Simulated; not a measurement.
# P6_3/mmc (COD entry) Sr2MgAl3, size series (48 atoms): support functions against a reference, part 2 of 2

Aim: test how closely localised support functions follow the reference on P6_3/mmc (COD entry) Sr2MgAl3, size series (48 atoms), and at what cost. A setting counts as converged where the r.m.s. difference of forces stays under 1 % of the r.m.s. force.

Kohn-Sham DFT, PBE, PAW (set soft_2), plane waves.

So far. Step 12 (Support functions medium, spacing 0.197 Å (grid laid …): Forces differ from the reference by 0.22 meV/Å r.m.s., 0.11 % of their size, well within a tolerance of 1 %. It took 0.86 times the reference's time (shared host, so rough).

## (15) The first run in detail (continued)

Electrostatic potential energy in the ac plane at fractional y = 0.160, with atoms of Sr and Al within 0.2 Å of it. With pseudopotentials it is smooth inside the atoms' cores, unlike the true potential.

Ten even steps from '0' (-78 eV) to '9' (8 eV), each cell a mean:
```
999999999840006899999999999710017899
999999999830005899999999999710017999
999999999862137899999999999863368999
999999999987778999998889999988889999
987789999999999999987778999999999999
878878999999999999878988999999999999
878878999999999999878878999999999999
977778999999899999987789999999999999
998899999876678999999999999986678999
999999999730027999999999999840027999
999999999710006899999999999710006899
999999999841037999999999999841037999
999999999986678999999999999986678999
999999999999999999999999999999999999
999999999999999999999999999999999999
999999999999999999999999999999999999
999999999999999888999999999999999888
999999888999999888999999998999999888
999999888999999888999999998999999888
999999999999999999999999999999999999
999999999999999999999999999999999999
999999999999999999999999999999999999
999999999998899999999999999988889999
999999999986568999999999999863258999
```
Columns run along a (12.7 Å; values clipped at the 3rd and 97th percentile), rows up along c (10.1 Å). Atoms in or near the plane, at fractional coordinates: Sr at (0.33, 0.56), Sr at (0.34, 0.94), Al at (0.08, 0.73), Sr at (0.83, 0.55), Sr at (0.83, 0.95), Al at (0.59, 0.75).

Within 0.4 eV of the Fermi level the largest share is Al p (76 % of the projected weight).

## (16) Local order

Bonds and neighbours are counted at the geometry of the runs.

Density 2.61 g/cm³, 29.69 Å³ an atom.

Pair distribution functions g(r), in bins of 0.2 Å:

| r (Å) | total | Al-Al | Al-Sr | Al-Mg | Sr-Sr | Sr-Mg | Mg-Mg |
| --- | --- | --- | --- | --- | --- | --- | --- |
| 2.80 | 0.12 | 0.00 | 0.00 | 0.72 | 0.00 | 0.00 | 0.00 |
| 3.00 | 1.44 | 2.36 | 0.00 | 5.09 | 0.00 | 0.00 | 0.00 |
| 3.20 | 2.51 | 5.23 | 0.00 | 7.20 | 0.00 | 0.00 | 0.00 |
| 3.40 | 0.91 | 1.74 | 0.75 | 1.33 | 0.00 | 0.00 | 0.00 |
| 3.60 | 3.58 | 0.00 | 8.17 | 0.00 | 0.67 | 7.06 | 0.00 |
| 3.80 | 3.35 | 0.00 | 5.76 | 0.00 | 4.87 | 8.10 | 0.00 |
| 4.00 | 0.75 | 0.00 | 0.95 | 0.00 | 3.65 | 0.27 | 0.00 |
| 4.20 | 0.03 | 0.00 | 0.00 | 0.00 | 0.26 | 0.00 | 0.00 |
| 4.40 | 0.00 | 0.00 | 0.00 | 0.00 | 0.00 | 0.00 | 0.00 |
| 4.60 | 0.00 | 0.00 | 0.00 | 0.00 | 0.00 | 0.00 | 0.00 |
| 4.80 | 0.02 | 0.00 | 0.00 | 0.00 | 0.00 | 0.00 | 0.76 |
| 5.00 | 0.10 | 0.00 | 0.00 | 0.00 | 0.00 | 0.00 | 3.46 |
| 5.20 | 0.38 | 1.01 | 0.00 | 0.64 | 0.00 | 0.00 | 0.68 |
| 5.40 | 1.59 | 2.89 | 0.15 | 4.83 | 0.00 | 0.00 | 0.62 |
| 5.60 | 1.62 | 2.21 | 0.93 | 3.99 | 0.00 | 0.83 | 0.00 |
| 5.80 | 2.40 | 0.24 | 5.52 | 0.00 | 0.00 | 4.46 | 0.00 |
| 6.00 | 0.84 | 0.43 | 1.78 | 0.00 | 0.24 | 1.00 | 0.00 |
| 6.20 | 1.29 | 2.50 | 0.00 | 0.00 | 5.27 | 0.00 | 2.74 |
| 6.40 | 1.77 | 3.82 | 0.00 | 0.00 | 5.65 | 0.00 | 6.52 |
| 6.60 | 0.37 | 0.36 | 0.00 | 0.00 | 0.41 | 1.81 | 1.23 |
| 6.80 | 0.46 | 0.71 | 0.00 | 0.00 | 0.00 | 2.51 | 0.00 |
| 7.00 | 1.14 | 2.22 | 0.21 | 2.81 | 0.00 | 0.36 | 0.00 |
| 7.20 | 1.38 | 0.84 | 1.78 | 2.70 | 0.25 | 0.85 | 0.00 |
| 7.40 | 1.35 | 0.07 | 1.95 | 0.11 | 3.30 | 2.67 | 0.00 |
| 7.60 | 0.34 | 0.00 | 0.03 | 0.40 | 2.02 | 0.39 | 0.00 |
| 7.80 | 0.23 | 0.00 | 0.02 | 1.21 | 0.15 | 0.00 | 0.00 |

Bonds by pair of elements; cutoffs follow the first minimum of g(r), held within bounds set by covalent radii, and pairs that aren't listed don't count as bonded (cutoffs were set anew for this text, so counts can differ from the run's own analysis):

| pair A-B | cutoff (Å) | bonds | mean length (Å) | spread (Å) | shortest (Å) | B about A | A about B |
| --- | --- | --- | --- | --- | --- | --- | --- |
| Al-Al | 3.56 | 48 | 3.19 | 0.121 | 2.96 | 4 | 4 |
| Al-Sr | 4.12 | 144 | 3.70 | 0.13 | 3.40 | 6 | 9 |
| Al-Mg | 3.56 | 48 | 3.15 | 0.114 | 2.83 | 2 | 6 |
| Sr-Sr | 4.34 | 32 | 3.87 | 0.11 | 3.62 | 4 | 4 |
| Sr-Mg | 4.17 | 48 | 3.72 | 0.102 | 3.54 | 3 | 6 |

How many atoms have how many bonded neighbours:

| element | mean | 12 | 16 |
| --- | --- | --- | --- |
| Al | 12 | 24 | 0 |
| Mg | 12 | 8 | 0 |
| Sr | 16 | 0 | 16 |

For some of the pairs, g(r) has its first main peak near 3.18 Å (Al-Al), 3.66 Å (Al-Sr), 3.17 Å (Al-Mg), 3.87 Å (Sr-Sr), 3.72 Å (Sr-Mg) and 5.07 Å (Mg-Mg). By these cutoffs all Al atoms have 12, all Mg atoms have 12 and all Sr atoms have 16 bonded neighbours.

A closer look about Sr38, which bears the longest force: 17 atoms, nearest first, numbered in the order of the input, with positions taken from that point.

| atom | x | y | z | distance (Å) | bonds | Fx | Fy | Fz (eV/Å) |
| --- | --- | --- | --- | --- | --- | --- | --- | --- |
| Sr38 | 0.00 | 0.00 | 0.00 | 0.00 | 16 | 0.37 | -0.54 | 0.22 |
| Al43 | 0.28 | 1.63 | -3.00 | 3.43 | 12 | -0.18 | 0.05 | -0.25 |
| Mg6 | 0.09 | 3.51 | -0.41 | 3.54 | 12 | 0.05 | -0.12 | -0.43 |
| Al46 | -2.88 | -0.21 | 2.05 | 3.54 | 12 | -0.27 | -0.04 | -0.19 |
| Al47 | -1.55 | 2.56 | 1.97 | 3.58 | 12 | -0.04 | -0.04 | -0.01 |
| Al45 | 1.65 | -1.00 | -3.02 | 3.59 | 12 | -0.02 | -0.17 | -0.22 |
| Al24 | 1.84 | 2.47 | 1.88 | 3.61 | 12 | 0.01 | 0.11 | 0.16 |
| Sr40 | -3.08 | 1.57 | -1.08 | 3.62 | 16 | 0.09 | 0.19 | -0.56 |
| Al44 | -1.41 | -1.23 | -3.12 | 3.64 | 12 | 0.03 | 0.16 | 0.07 |
| Al22 | 3.25 | -0.16 | 1.87 | 3.75 | 12 | 0.12 | -0.05 | 0.13 |
| Sr39 | 0.20 | -0.27 | 3.76 | 3.78 | 16 | -0.17 | 0.17 | -0.08 |
| Mg42 | -3.13 | -2.07 | -0.60 | 3.80 | 12 | 0.24 | 0.07 | 0.04 |
| Al35 | 1.74 | -2.90 | 1.81 | 3.84 | 12 | -0.04 | -0.04 | 0.29 |
| Al36 | -1.41 | -2.98 | 2.09 | 3.90 | 12 | 0.01 | 0.03 | -0.36 |
| Sr16 | 3.38 | 1.63 | -1.19 | 3.94 | 16 | -0.07 | 0.03 | -0.30 |
| Mg18 | 3.49 | -2.07 | -0.54 | 4.10 | 12 | -0.33 | 0.11 | -0.16 |
| Sr28 | 0.15 | -3.93 | -1.19 | 4.11 | 16 | -0.03 | 0.23 | -0.30 |

The column of bonds counts only the pairs Al-Al within 3.56 Å, Al-Sr within 4.12 Å, Al-Mg within 3.56 Å, Sr-Sr within 4.34 Å, Sr-Mg within 4.17 Å; other neighbours, such as metal atoms beside each other in a compound, aren't counted, and periodic images can show an atom twice.

## (17) What came out

```
free energy per atom         : -1770.8937 eV/atom
density                      : 2.614 g/cm³
pressure                     : -4.098 GPa
r.m.s. force component       : 0.2104 eV/Å
wall time of the 11 DFT runs : 12 min
```

What this shows: Against plane waves at 750 eV, the forces differ by 0.25 meV/Å (0.12 %) with support functions medium, and by 0.054 meV/Å in the closest run (support functions high). Support functions low takes 52 % of the reference's time (whose cutoff is raised) (on a shared host, so roughly) and keeps forces within 0.13 %. At 48 atoms the fastest of the runs at a preset level, support functions low, takes 0.52 times the time of plane waves, in 9 SCF cycles against 8. Differences between support functions and plane waves include what basis error the plane-wave run still has. As the typed spacing goes from 0.197 to 0.444 Å, the force difference goes from 0.22 to 1600 meV/Å (not steadily; the least is 0.22 at 0.197 Å), and the time from 88 s to 30 s.

26 levels are partly filled, by over 2 % (on the run's k-points), as in a metal. With the cutoffs above, all Al atoms have 12, all Mg atoms have 12 and all Sr atoms have 16 bonded neighbours.

**Limits.** The geometry starts from published positions, was displaced at random and isn't relaxed at this level: its force components are 0.21 eV/Å r.m.s. The pressure of -4.1 GPa means that a free cell would contract at this level.

Wall times in the study that this comes from, which may hold more runs than are used here (Sr2MgAl3, 48 atoms, k-mesh 2×2×2), all on 4 threads of Arm Neoverse V2, shared host:

| run | level | cutoff | runs | wall time |
| --- | --- | --- | --- | --- |
| SCF and DOS | PBE | 420 eV | 1 | 69 s |
| SCF | PBE | 750 eV | 1 | 1.7 min |
| SCF | PBE, medium-accuracy support functions | 420 eV | 4 | 48 to 88 s each |
| SCF | PBE, low-accuracy support functions | 420 eV | 1 | 53 s |
| SCF | PBE, high-accuracy support functions | 420 eV | 1 | 2.6 min |
| SCF (altered settings) | PBE, medium-accuracy support functions | 420 eV | 3 | 30 to 48 s each |

[Logs are printed without paths, hosts, clocks, repeated set-up lines and the standing remarks that a program may print on its own settings, such as how far it seeks lower states.]

[Hosts, paths, dates, database ids (printed as entryN), source tags and the programs' standing remarks are cut or masked in the printed files.]
